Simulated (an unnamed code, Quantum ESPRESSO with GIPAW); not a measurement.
# 1H and 19F NMR of NH4F, calculated, part 2 of 2

What would the 1H NMR spectrum of NH4F look like, and which site gives which line?

Quantum ESPRESSO with GIPAW; PBEsol.

So far. Step 3 (Shieldings): An axis of order three or more runs through F, N and H(2), so two principal values coincide and the skew is ±1. In this run the largest span is that of H(2) (site symmetry 3m), with principal values 5.80, 5.80 and 36.78 ppm. On H(1) the most shielded direction lies along its short bond to N. On H(2) the most shielded direction lies along its short bond to N.

The database entry behind the starting cell differs from later determinations by our own check (the deuterated compound), so it need not match the best structure at ambient conditions.

### 4. Quadrupolar couplings

Level of this step: DFT, PBEsol, plane-wave PAW, default files, scalar-relativistic, field gradients (unnamed code).

2H and 14N have a quadrupole moment, which couples to the field gradient and broadens the lines. The gradient is a property of the ground-state density and needs no response; it is taken from a second code that counts the whole PAW charge. C_Q = eQV_zz/h, with Q = 0.00285783 barn for 2H, 0.02044 barn for 14N.

This step: DFT, PBEsol, plane-wave PAW, default files (PAW set soft_2), scalar-relativistic, field gradients (unnamed code), on the same atoms.

The input, input.yaml:

```yaml
crystal:
  lattice:
    - [4.436, 0.0, 0.0]
    - [-2.218, 3.8416886912, 0.0]
    - [0.0, 0.0, 7.158]
  atoms:
    - { symbol: F, position: [0.66666667, 0.33333333, 0.4972280435] }
    - { symbol: F, position: [0.33333333, 0.66666667, -0.0027719565] }
    - { symbol: "N", position: [0.66666667, 0.33333333, 0.8745035739] }
    - { symbol: "N", position: [0.33333333, 0.66666667, 0.3745035739] }
    - { symbol: H, position: [0.5366330162, 0.0732660325, 0.9234083928] }
    - { symbol: H, position: [0.0732660325, 0.5366330162, 0.4234083928] }
    - { symbol: H, position: [0.5366330163, 0.4633669838, 0.9234083928] }
    - { symbol: H, position: [0.4633669838, 0.9267339675, 0.4234083928] }
    - { symbol: H, position: [0.9267339675, 0.4633669838, 0.9234083928] }
    - { symbol: H, position: [0.4633669837, 0.5366330162, 0.4234083928] }
    - { symbol: H, position: [0.66666667, 0.33333333, 0.7265432043] }
    - { symbol: H, position: [0.33333333, 0.66666667, 0.2265432043] }
kpoints:
  mp_grid: { grid: [5, 5, 3] }
scf:
  occupations: { method: fixed }
hamiltonian:
  xc: pbesol
  pseudopotentials: { kind: paw, frozen_core: stored }
output:
  forces: false
  stress: false
  efg: { quadrupole_moments_barn: { "N": 0.02044, H: 0.00285783 } }
  write_density: true
  write_potential: true
  elf: true
  volumetric_format: npy
```

Started as:

```
dft run input.yaml --threads 4 --pin off --max-ram 8192MiB --backend cpu --events-out ev --progress --plain --runs-dir out
```

Log:

```text
[... set-up, SCF cycles and energies left out ...]
--- PAW observables at the nuclei: V_zz in 10²¹ V/m², potentials from the cell's mean, atoms counted from 1 ---
  atom   1  F  V_zz =    -0.064453   η = 0.0000   by run symmetry: allowed
  atom   2  F  V_zz =    -0.064453   η = 0.0000   by run symmetry: allowed
  atom   3  N  V_zz =    -0.051434   η = 0.0000   by run symmetry: allowed   C_q = -0.0254 MHz
  atom   4  N  V_zz =    -0.051434   η = 0.0000   by run symmetry: allowed   C_q = -0.0254 MHz
  atom   5  H  V_zz =    +2.208591   η = 0.0009   by run symmetry: allowed   C_q = +0.1526 MHz
  atom   6  H  V_zz =    +2.208591   η = 0.0009   by run symmetry: allowed   C_q = +0.1526 MHz
  atom   7  H  V_zz =    +2.208591   η = 0.0009   by run symmetry: allowed   C_q = +0.1526 MHz
  atom   8  H  V_zz =    +2.208591   η = 0.0009   by run symmetry: allowed   C_q = +0.1526 MHz
  atom   9  H  V_zz =    +2.208591   η = 0.0009   by run symmetry: allowed   C_q = +0.1526 MHz
  atom  10  H  V_zz =    +2.208591   η = 0.0009   by run symmetry: allowed   C_q = +0.1526 MHz
  atom  11  H  V_zz =    +2.193047   η = 0.0000   by run symmetry: allowed   C_q = +0.1515 MHz
  atom  12  H  V_zz =    +2.193047   η = 0.0000   by run symmetry: allowed   C_q = +0.1515 MHz
--- Band table (eV; the first three rows and the last of 10) ---
  k-point 0: bands = ["-22.6156", "-22.5234", "-18.2391", "-18.0691", "-8.1964", "-8.1964", "-8.0515", "-8.0515", "-8.0288", "-8.0276", "-3.9071", "-3.8437", "-3.8437", "-3.8185", "-3.6370", "-3.6370", "2.7706", "5.4727", "6.1291", "9.1845", "9.2379", "9.2379", "9.5073", "9.5073", "10.1365", "10.3414", "10.3414", "12.0848"]
  k-point 1: bands = ["-22.5931", "-22.5470", "-18.1969", "-18.1118", "-8.1617", "-8.1617", "-8.0894", "-8.0894", "-8.0147", "-8.0140", "-3.9298", "-3.8878", "-3.7916", "-3.7916", "-3.6884", "-3.6884", "3.2531", "4.3912", "7.3278", "8.7445", "9.2859", "9.2859", "9.4205", "9.4205", "10.6288", "10.7544", "10.7544", "11.4201"]
  k-point 2: bands = ["-22.5882", "-22.5105", "-18.2643", "-18.1228", "-8.3666", "-8.2498", "-8.0964", "-8.0772", "-7.9973", "-7.8100", "-4.0946", "-3.9371", "-3.7722", "-3.7570", "-3.5646", "-3.4968", "3.3696", "5.6945", "6.4577", "7.7598", "8.5538", "9.3449", "9.4408", "9.5724", "9.9430", "10.2885", "10.3999", "11.2274"]
  k-point 9: bands = ["-22.5105", "-22.5006", "-18.2865", "-18.2690", "-8.4025", "-8.3063", "-8.2791", "-8.2081", "-7.7917", "-7.7244", "-4.2172", "-4.1520", "-3.5735", "-3.5440", "-3.5019", "-3.4334", "5.5270", "6.0092", "6.3992", "6.9162", "7.6710", "7.9488", "8.9324", "9.4919", "9.9222", "10.3487", "10.6607", "10.7863"]

[the lines on potentials at the nuclei are left out]
```

Run time: 1.5 s. Hardware: 4 threads of Arm Neoverse V2, shared host; peak memory 0.35 GiB; 3.8 s of CPU time.

### 5. NMR parameters by site

A shielding is counted from the bare nucleus and a shift from a reference compound, with the opposite sign. A fitted line does better than one reference, as its slope takes up part of the functional's error. For ¹H and ⁷Li, with little paramagnetic shielding, slope and scatter come mostly from geometry, vibration and the shape term.

Reference lines, from the same functional and files: 1H: δ = (29.71 − σ) / 1.204, zero at TMS, fitted to 11 measured values, from Ca(BH4)2, Ca(OH)2, CsH2PO4, LiBH4, LiH, MgH2, NaH, NaOH and NH4H2PO4, with a scatter of 0.61 ppm r.m.s., with σ taken with the shape term of a sphere (5.0 ppm here). Kinds of site that fitted badly were split off after the misses were seen, so the scatter is that of the points kept.

Covalently bonded atoms count as neighbours within 1.18 times the sum of their radii. Otherwise a cation's neighbours lie within 1.2 times its shortest bond (1.3 for large cations, each anion's radius taken off where they differ), and an anion's are the cations that count it.

| site | atom no. | atoms in cell | surroundings | bonds (Å) | δ_iso (ppm) | C_Q (MHz) | η_Q |
| --- | --- | --- | --- | --- | --- | --- | --- |
| F | 1 | 2 | accepts 4 H bonds | 1.64 to 1.65 | - | - | - |
| N | 3 | 2 | bound to H4 | 1.059 | - | -0.03 | 0.00 |
| H(1) | 5 | 6 | bound to N, H bond to F at 1.65 Å | 1.059 | 7.08 | 0.153 | 0.00 |
| H(2) | 11 | 2 | bound to N, H bond to F at 1.64 Å | 1.059 | 7.15 | 0.152 | 0.00 |

The 2 H sites spread over 0.09 ppm in shielding, from H(2) (least shielded) to H(1).

Simulated spectrum, 1H MAS at 30 kHz, 7.05 T (300.2 MHz), lines broadened by 0.5 ppm; rigid lattice, with dipolar and J couplings left out: a single narrow line at 7.10 ppm.

At this broadening the 2 sites give 1 resolved isotropic line.

### 6. Result

Each row names what was changed: the structure as given shows what the relaxation did; another mesh tests the sampling of the zone; another functional shows how far the paramagnetic term hangs on the exchange-correlation form; another cutoff tests the basis.

Changes of σ_iso (ppm) against the run above (PBEsol, cutoffs 55 and 340 Ry, mesh 4×4×2).

```csv
run,f-sum miss,F,N,H(1),H(2)
structure as given,0.0090,+13.6,+9.9,+1.67,+1.10
mesh 5×5×3,0.0051,+0.4,+0.1,+0.00,-0.01
LDA,0.010,-13.0,-1.8,-0.22,-0.22
cutoffs 40 and 340 Ry (coarse on purpose),0.034,+0.6,-0.3,-0.09,-0.09
```

The largest move is +13.6 ppm, on F, from structure as given.

### 7. Outcome

```
1H shift                         : 7.15, 7.08 ppm
2H size of C_Q                   : 0.152, 0.153 MHz
19F shielding without shape term : 226.8 ppm
15N shielding without shape term : 209.0 ppm
14N size of C_Q                  : 0.03 MHz
```

1H has 2 sites, in the ratio 1:3: H(2) (bound to N, H bond to F at 1.64 Å) at a shift of 7.15 and H(1) (bound to N, H bond to F at 1.65 Å) at a shift of 7.08 ppm. The closest two lie 0.073 ppm apart, less than the scatter of the reference line; errors within one crystal cancel in part, but their order is not certain. Going to mesh 5×5×3 changes no isotropic shielding by more than 0.41 ppm, so the main run is converged in that respect. A higher cutoff was not carried through on these files. The run with cutoffs 40 and 340 Ry is off by 0.087 ppm on H(1), and by 0.59 ppm at most. The largest change with the functional is 13.0 ppm in absolute shielding; part of that drops out once each functional has its own reference line. Hydrogen's values are less sure: spans of ¹H carry errors of some ppm on PAW files, the bulk susceptibility matters on its narrow scale, and it is treated as a fixed classical nucleus at 0 K. Groups such as NH4 often reorient fast at room temperature, which averages anisotropies and couplings that this rigid-lattice calculation keeps whole. This build of gipaw.x prints that it is not audited and that its numbers are no references by themselves. It also reports spline_ps as false although the input sets it; why was not traced. The field gradients use PAW files made for PBE. The sphere term behind these shifts is unreliable in hexagonal and trigonal cells, by up to a few ppm.

[Banner, clock, file and message-heading lines were taken out of the pw.x and gipaw.x logs.]

[Logs are printed without paths, hosts, clocks, repeated set-up lines and the standing remarks that a program may print on its own settings, such as how far it seeks lower states.]

[Hosts, paths, dates, database ids (printed as entryN), source tags and the programs' standing remarks are cut or masked in the printed files.]

[Where no reference line passes its bar on scatter, no shift is given, so a measured shift of this compound may stand uncompared.]

[This study's Quantum ESPRESSO runs used a patched development version (8.0dev).]
